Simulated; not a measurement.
# Si3N4 (P6_3/m): Na_i (void), q = 0, part 2 of 2

How does the lattice of Si3N4 (P6_3/m) respond to Na_i (void) at charge 0, and which states lie at the filling edge? The model is a cell of 126 host atoms with 1 Na put in.

Plane-wave PAW DFT, PBEsol; relaxation and single points of a defect supercell.

So far: The starting structure; Relaxing the atoms, PBEsol.

### Step 3. Single point

Level of this step: plane-wave PAW DFT, PBEsol; single point of a neutral defect supercell on the structure relaxed with PBEsol; PAW set soft_1.

Defect states can disperse in a cell of this size, so the energy is taken again at a 2×2×2 shifted mesh, on the relaxed structure. This run also reports how far each state near the gap is spread, and the spin density at the nuclei.

The sampling is now a 2×2×2 shifted mesh.

Input file q0_M1.point/input.yaml:

```yaml
crystal:
  checkpoint: "../q0_M1.relax.run"
  host: checkpoint
basis:
  ecutwfc: 420
  xc_grid: 2
hamiltonian:
  xc: pbesol
  pseudopotentials: { kind: paw, paw: { folder: soft_1 }, xc_functional: pbe }
kpoints:
  mp_grid: { grid: [2, 2, 2], shift: [0.5, 0.5, 0.5] }
magnetization:
  spin_polarized: true
  initial_magnetization: 1
  spin_locking: { lock_magnetization: hard }
scf:
  occupations: { method: fermi_dirac, width: 0.01 }
  max_iter: 80
output:
  forces: true
  eigenvalues: true
  charged_corrections:
    epsilon: [4.29, 4.29, 4.37]
    static_epsilon: [8.29, 8.29, 8.25]
    defect_position: [0.0, 1.0, 0.666667]
  eigenstates: { localisation: true }
  populations: true
  efg: {}
  band_densities: [{ bands: [v1, v1] }, { bands: [c1, c1] }]
  write_density: true
  write_potential: true
  volumetric_format: npy
checkpoint:
  read: "../q0_M1.relax.run"
  write: "../q0_M1.point.run"
  compress: false
  write_wavefunctions: false
  write_every: 100000
```

Run with:

```bash
$ dft run input.yaml --threads 4 --pin off --max-ram 15073MiB --backend cpu --events-out ev --progress --plain --runs-dir out
```

Numbers of over 12 decimals in the logs are rounded to 6 here.

Output:

```text
[...]
crystal.checkpoint: the structure is that of <dir>, a `relax` run, at its step 11: its result, under pbesol at a charge of 0 e; 127 atoms read, 0 with a starting moment; crystal.structure_sha256 for this input is
[...]
Crystal: 127 atoms, lattice volume = 1318.628 Å³
Basis set: ecut = 420 eV, 25805 PW (Γ), exchange–correlation on 180×180×120 points (8 copies of the dense FFT grid, shifted against one another)
Bands: 420, of which v1, the nominal top of the filled ones, is band 293 counted from 1 (292 counted from 0)
Symmetry: 1 space group operations
[...]
k-points: 4 of 8 (time reversal used)
[...]
Stability of the state it starts from, as read at its close in the collinear treatment: not read negative (Ritz values of 1 − χ₀K, real part plus size of imaginary part, from 1.0 to 1.3, by its mixing steps under no symmetry); [...]
Starting moments: Σ|m| = 1 μB on 127 of 127 sites; this step starts from the density that it was given
[...]
iter 1 solved again at ethr=4.10e-6 eV; its pass at ethr=3.10e-3 eV (dr2=2.40e-2 eV) is discarded
[...]
SCF iter   7: F=-62437.717476 eV  HF=-62437.717476 eV  |F-HF|=2.62e-8  |Δ(HF+E_count)|=   1.03e-7  Δρ=1.13e-6 (↑1.08e-6 ↓1.13e-6)  dr2=6.99e-8  dr2_m=5.78e-10  M=1.000 μB ∫|m|=1.081 μB  ethr=1.71e-11  ⟨swp⟩=14.9  Hψ=23021  notcnv=0
SCF 1 converged in 7 iterations: F = -62437.717476 eV  dr2 = 6.99e-8
[...]
SCF converged after 7 iterations
[...]
Magnetization: 1.0000 μB (293.0000 up, 292.0000 down)
Absolute magnetization: 1.0812 μB (∫|ρ↑−ρ↓|, with the PAW one-centre terms)
[...]
Per-site moments (μB) at R_I (Å): [(0.00404646, 0.713836), (0.00202968, 0.714705), (0.00158409, 0.713846), [... 124 left out ...]
Free energy (F): -62437.717476 eV
[...]
Internal energy: -62437.714442 eV  (E = F + TS)
E sigma→0 (E₀):  -62437.715959 eV
Entropy (-TS):   -0.003034 eV (-0.024 meV/atom)
Fermi energy:    12.738247 (↑ 12.743094, ↓ 10.432592) eV
[...]
--- Forces (eV/Å), atoms counted from 1 ---
  atom   1  Si     0.03212197     0.06375995    -0.01947989
  atom   2  Si     0.07426559     0.06481529    -0.00977423
  [... 40 atoms left out ...]
  atom  43  Si     0.04099280     0.08199278     0.00713568
  [... 8 atoms left out ...]
  atom  52  Si     0.14436974     0.04742398     0.01575878
  [... 4 atoms left out ...]
  atom  57  Si     0.07065405    -0.06900848     0.00213865
  [... 11 atoms left out ...]
  atom  69  N      0.05777420     0.06033899     0.01584596
  [... 6 atoms left out ...]
  atom  76  N      0.03960723    -0.04386336    -0.01470097
  [... 7 atoms left out ...]
  atom  84  N      0.01358490     0.04811400    -0.01311251
  [... 27 atoms left out ...]
  atom 112  N      0.00325426    -0.04226887    -0.01147975
  [... 4 atoms left out ...]
  atom 117  N     -0.04513927     0.03147004    -0.00628357
  [... 3 atoms left out ...]
  atom 121  N     -0.05458190    -0.03900487    -0.03435477
  [... 5 atoms left out ...]
  atom 127  Na     0.01509270     0.01196401     0.00191593
  max |Σ_I F_I| component: 3.22e-6 eV/Å
--- PAW observables at the nuclei: V_zz in 10²¹ V/m², potentials from the cell's mean, atoms counted from 1 ---
  [... 84 lines on atoms farther from the defect left out ...]
  atom  43  Si V_zz =    -2.031185   η = 0.9794   by run symmetry: allowed
            electrostatic potential = -1359.733047 V   contact ρ = 12820.804381 e/Å³   contact ρ_s (e/Å³): all electrons +0.250124, valence +0.257456
  [... 16 lines on atoms farther from the defect left out ...]
  atom  52  Si V_zz =    +2.105724   η = 0.9138   by run symmetry: allowed
[...]
atom  57  Si V_zz =    -2.019287   η = 0.9827   by run symmetry: allowed
[...]
atom  69  N  V_zz =    -4.431474   η = 0.0513   by run symmetry: allowed
[...]
atom  76  N  V_zz =    -4.464491   η = 0.0237   by run symmetry: allowed
[...]
atom  84  N  V_zz =    -4.458280   η = 0.0329   by run symmetry: allowed
[...]
atom 112  N  V_zz =    -4.433279   η = 0.0506   by run symmetry: allowed
[...]
atom 117  N  V_zz =    -4.449664   η = 0.0416   by run symmetry: allowed
[...]
atom 121  N  V_zz =    -4.417512   η = 0.0652   by run symmetry: allowed
[...]
atom 127  Na V_zz =    +1.485026   η = 0.0602   by run symmetry: allowed
[...]
--- Band table (eV; the first three rows and the last of 8) ---
[...]
[... further k-points left out ...]
--- Löwdin populations: 127 sites ---
  site symbol       q [e]    m [muB]
     0     Si      2.6553     0.0180
     1     Si      2.6485     0.0089
  [... 40 atoms left out ...]
    42     Si      2.6955     0.0213
  [... 8 atoms left out ...]
    51     Si      2.6926     0.0195
  [... 4 atoms left out ...]
    56     Si      2.6964     0.0218
  [... 11 atoms left out ...]
    68      N      5.9227     0.0038
  [... 6 atoms left out ...]
    75      N      5.9221     0.0041
  [... 7 atoms left out ...]
    83      N      5.9223     0.0041
  [... 27 atoms left out ...]
   111      N      5.9211     0.0042
  [... 4 atoms left out ...]
   116      N      5.9212     0.0041
  [... 3 atoms left out ...]
   120      N      5.9216     0.0040
  [... 5 atoms left out ...]
   126     Na      8.1680     0.0001
  spilling = 0.014196 (of n_electrons = 585.000000)
--- Band densities, each state counted as filled ---
  window                                       electrons  max residual (eV)  cut levels
  bands: [v1, v1]                    1.000000 + 1.000000             3.7e-4           0
  bands: [c1, c1]                    1.000000 + 1.000000             3.3e-4           0
```

It took 9.1 min on 4 threads of Arm Neoverse V1, shared host; peak memory 10 GiB; 35 min of CPU time.

Under PBEsol at a 2×2×2 shifted mesh the largest force component on this structure is 0.17 eV/Å, so it isn't at rest in these settings.

States next to the filling edge at the first k-point, on the run's own zero (eigenstates.tsv). The participation number counts the atoms that a state is spread over, of 127; bands count from 0.

```
spin  band  energy (eV)  occupation  participation  largest share on  share
down   286        7.717        1.00           66.9               N28   0.03
down   287        7.724        1.00           66.3               N33   0.03
down   288        7.862        1.00           30.1               N22   0.06
down   289        7.870        1.00           30.1               N20   0.07
down   290        7.938        1.00           75.7               N24   0.02
down   291        7.992        1.00           59.0               N62   0.03
down   292       12.764        0.00           98.0              Si88   0.02
down   293       12.824        0.00          103.2              Si93   0.02
down   294       12.853        0.00          102.7               Si8   0.02
down   295       13.060        0.00           72.3              Si93   0.02
down   296       13.101        0.00          101.7              Si88   0.02
  up   287        7.721        1.00           66.9               N33   0.03
  up   288        7.859        1.00           30.2               N22   0.06
  up   289        7.867        1.00           30.2               N20   0.07
  up   290        7.935        1.00           75.6               N24   0.02
  up   291        7.989        1.00           59.1               N62   0.03
  up   292       12.694        0.99           91.9              Si88   0.02
  up   293       12.768        0.08           98.7              Si93   0.02
  up   294       12.815        0.00          100.0              Si86   0.01
  up   295       13.028        0.00           69.1               Si1   0.02
  up   296       13.066        0.00          108.0              Si57   0.02
  up   297       13.083        0.00          102.7              Si51   0.02
```

Under PBEsol at the first k-point of a 2×2×2 shifted mesh, the highest filled state is spin up, spread over 92 of 127 atoms, and the lowest empty one, 0.07 eV above it, is spin down, spread over 98 of 127 atoms.

Löwdin populations of the atoms near the centre, and their excess over far atoms of the same element, which can also hold differences between inequivalent host sites (the log counts sites from 0):

```
 atom  distance from the centre (Å)  electrons  excess
Na127                          0.03      8.168       -
 N112                          2.49      5.921   0.018
  N76                          2.49      5.922   0.019
 N117                          2.49      5.921   0.018
  N69                          2.49      5.923   0.019
  N84                          2.49      5.922   0.019
 N121                          2.50      5.922   0.018
 Si43                          2.84      2.695   0.048
```

The atoms' spheres hold 0.16 of the 1 μB, none over 0.01 μB.

Contact couplings A = (2/3) μ0 ge μB gN μN ρs / (2S h), for each element's most abundant magnetic isotope:

```
 atom  isotope  distance from the centre (Å)  contact spin density (e/Å³)  A (MHz)
 Si52     29Si                          2.84                        0.280    -36.8
 Si93     29Si                          2.85                        0.266    -35.0
  Si9     29Si                          4.54                        0.255    -33.6
 Si51     29Si                          3.47                        0.251    -33.1
 Si43     29Si                          2.84                        0.250    -32.9
 Si10     29Si                          4.52                        0.248    -32.7
 Si94     29Si                          3.48                        0.241    -31.8
Si102     29Si                          2.85                        0.236    -31.1
 Si18     29Si                          4.54                        0.232    -30.5
 Si57     29Si                          2.84                        0.225    -29.7
```

Spin density in the ac plane at fractional y = 0.000, through the centre, with atoms of Si and N and Na within 0.45 Å of it.

Ten even steps from '0' (-0.27 × 1e-2 e/Å³) to '9' (1.07 × 1e-2 e/Å³), each cell a mean:
```
2222222455321222222222210024665432222
2222222455322222222222210112333332222
2222223576422222222222210022333332222
2222235897421222222222221124554322222
2222245676310122222222221224553222222
2222344332110112222222222234553222222
2222333333210012222222222235764222222
2222233455321122222222221125896422222
2222222455321222222222210024776532222
2222222465422222222222210012334432222
2222223676422222222222210022333432222
2222235897421222222222211124553322222
2222235675310122222222221234553222222
2222233332110112222222222234553222222
2222233333210012222222222234664222222
2222223454321122222222221125786422222
2222222454321222222222210024675432222
2222212354322222222222210112233332222
2222223565322222222222210022333332222
2222234786321222222222221123443322222
2222234665310122222222221224443222222
2222233332110112222222222224543222222
2222233333210012222222222224664222222
2222223454321122222222221125786322222
```
Columns run along a (13.2 Å), rows up along c (8.7 Å). Atoms in or near the plane, at fractional coordinates: Si at (0.21, 0.09), Si at (0.79, 0.25), N at (0.67, 0.25), N at (0.33, 0.08), Si at (0.21, 0.42), Si at (0.78, 0.58), N at (0.66, 0.58), N at (0.33, 0.42), Si at (0.22, 0.75), Si at (0.79, 0.92), N at (0.67, 0.92), N at (0.34, 0.75), Na at (0.00, 0.66).

Valence density in the ac plane at fractional y = 0.000, through the centre, with atoms of Si and N and Na within 0.45 Å of it. It is the smooth field of the valence electrons, not physical close to the nuclei.

Values in units of 1e0 e/Å³, 13 rows by 16 columns, each cell a mean:
```
0.0 0.1 0.3 0.3 0.2 0.2 0.1 0.1 0.1 0.4 2.5 1.7 0.3 0.3 0.1 0.0
0.0 0.1 0.3 0.3 0.2 0.3 0.1 0.1 0.1 0.3 2.2 1.5 0.3 0.3 0.1 0.0
0.1 0.1 0.3 0.3 0.9 2.4 0.6 0.1 0.1 0.1 0.3 0.3 0.2 0.3 0.1 0.1
4.0 0.1 0.3 0.2 1.1 2.9 0.8 0.1 0.1 0.1 0.2 0.2 0.2 0.3 0.1 2.3
9.0 0.2 0.3 0.3 0.3 0.5 0.2 0.1 0.1 0.3 1.8 1.1 0.3 0.3 0.1 5.1
0.4 0.1 0.3 0.2 0.1 0.2 0.1 0.1 0.1 0.4 2.8 1.8 0.3 0.3 0.1 0.2
0.0 0.1 0.3 0.3 0.6 1.5 0.4 0.1 0.1 0.2 0.7 0.5 0.3 0.3 0.1 0.0
0.0 0.1 0.3 0.2 1.3 3.3 0.8 0.1 0.1 0.1 0.1 0.1 0.2 0.3 0.1 0.0
0.0 0.1 0.3 0.3 0.5 1.1 0.3 0.1 0.1 0.2 1.0 0.7 0.3 0.3 0.1 0.0
0.0 0.1 0.3 0.2 0.1 0.1 0.1 0.1 0.1 0.4 2.9 2.0 0.3 0.3 0.1 0.0
0.0 0.1 0.3 0.3 0.4 0.7 0.2 0.1 0.1 0.2 1.4 0.9 0.3 0.3 0.1 0.0
0.0 0.1 0.3 0.2 1.3 3.1 0.8 0.1 0.1 0.1 0.2 0.1 0.2 0.3 0.1 0.0
0.0 0.1 0.3 0.3 0.8 2.1 0.5 0.1 0.1 0.1 0.4 0.3 0.3 0.3 0.1 0.0
```
Columns run along a (13.2 Å), rows up along c (8.7 Å). Atoms in or near the plane, at fractional coordinates: Si at (0.21, 0.09), Si at (0.79, 0.25), N at (0.67, 0.25), N at (0.33, 0.08), Si at (0.21, 0.42), Si at (0.78, 0.58), N at (0.66, 0.58), N at (0.33, 0.42), Si at (0.22, 0.75), Si at (0.79, 0.92), N at (0.67, 0.92), N at (0.34, 0.75), Na at (0.00, 0.66).

Electrostatic potential energy in the ac plane at fractional y = 0.000, through the centre, with atoms of Si and N and Na within 0.45 Å of it. With pseudopotentials it is smooth inside the atoms' cores, unlike the true potential.

Ten even steps from '0' (-37 eV) to '9' (14 eV), each cell a mean:
```
9999998778999999999999862266222489999
9999998889999999999999830035243279999
9999998888999999999999840045232379999
9999987557888899999999986687534689999
9999973223752379999999999999877899999
7889862442510058999999999999988999988
1488862223620169999999999999888899862
0178985336876689999999998898656789840
0279998778999999999999852366222588850
3689998889999999999999820044242378874
8899998888999999999999840155232489998
9999987557898999999999986687434789999
9999872224742379999999999998878899999
9999852432510058999999999999988999999
9999862223620269999999999999888899999
9999985336875789999999998898655799999
9999998778999999999999862266322489999
9999998889999999999999830035253279999
9999998888999999999999840045222379999
9999986557888899999999986687534689999
9999973224742479999999999999877899999
9999852432610058999999999999988999999
9999862323620169999999999999888899999
9999985336875789999999998898655799999
```
Columns run along a (13.2 Å; values clipped at the 3rd and 97th percentile), rows up along c (8.7 Å). Atoms in or near the plane, at fractional coordinates: Si at (0.21, 0.09), Si at (0.79, 0.25), N at (0.67, 0.25), N at (0.33, 0.08), Si at (0.21, 0.42), Si at (0.78, 0.58), N at (0.66, 0.58), N at (0.33, 0.42), Si at (0.22, 0.75), Si at (0.79, 0.92), N at (0.67, 0.92), N at (0.34, 0.75), Na at (0.00, 0.66).

From the caveats of place-levels on the PBEsol run of this state at a 2×2×2 shifted mesh, each cut to its opening words:

- charge 0 (1 μB): a band-filling correction moves a carrier to the host's band edge, which changes its energy by -0.069 eV

### Step 4. What came out

```
charge                                                                 : 0
total moment                                                           : 1.00 μB, locked in the input
energy gained in the first finished relaxation of this state as set up : 4.86 eV, from the start as set up
largest displacement from the places given at the start                : 0.06 Å
neighbours of Na127                                                    : N 2.48, N 2.48, N 2.49, N 2.49, N 2.50, N 2.50 Å
highest filled state at the first k-point                              : spin up, spread over 92 of 127 atoms
lowest empty state at the first k-point                                : 0.07 eV above it, spin down, spread over 98 of 127 atoms
```

At charge 0 the cell relaxes by 4.86 eV from its start (a figure that depends in part on that start) in its first finished relaxation; after the last one (PBEsol) atoms stand up to 0.06 Å from the places given at the start; at the first k-point the highest filled state is spread over 92 of 127 atoms and the lowest empty one lies 0.07 eV above it. place-levels (PBEsol) holds charge 0 at 1 μB, and puts (+1/0) at 4.22 eV (with band filling) above the valence top, with a gap of 4.19 eV. The energy fell by 4.856 eV from the randomly displaced start; against the sites as typed, Si93 ends farthest off, by 0.06 Å, once the mean shift is taken out. Under PBEsol at a 2×2×2 shifted mesh, the place-levels run that reads this state adds a band-filling term of -0.07 eV, which it does where it finds carriers beyond a band edge of the host. Under PBEsol the spin or a carrier reads as spread out; as far as it is, those hyperfine couplings shrink as the cell grows and aren't those of a centre alone. Keep in mind: the images are only 8.7 Å apart; PBEsol makes the gap too small and tends to spread out bound carriers; force components of up to 0.17 eV/Å remain in a run at the final settings.

[Logs are printed without paths, hosts, clocks, repeated set-up lines and the standing remarks that a program may print on its own settings, such as how far it seeks lower states.]

[Hosts, paths, dates, database ids (printed as entryN), source tags and the programs' standing remarks are cut or masked in the printed files.]

[A defect's name tells the site on which it was built; relaxed atoms can leave that site.]

[For some hosts the program warned that the k-mesh of the response run may be too coarse for force constants and the static dielectric constant; such warnings are not shown here.]
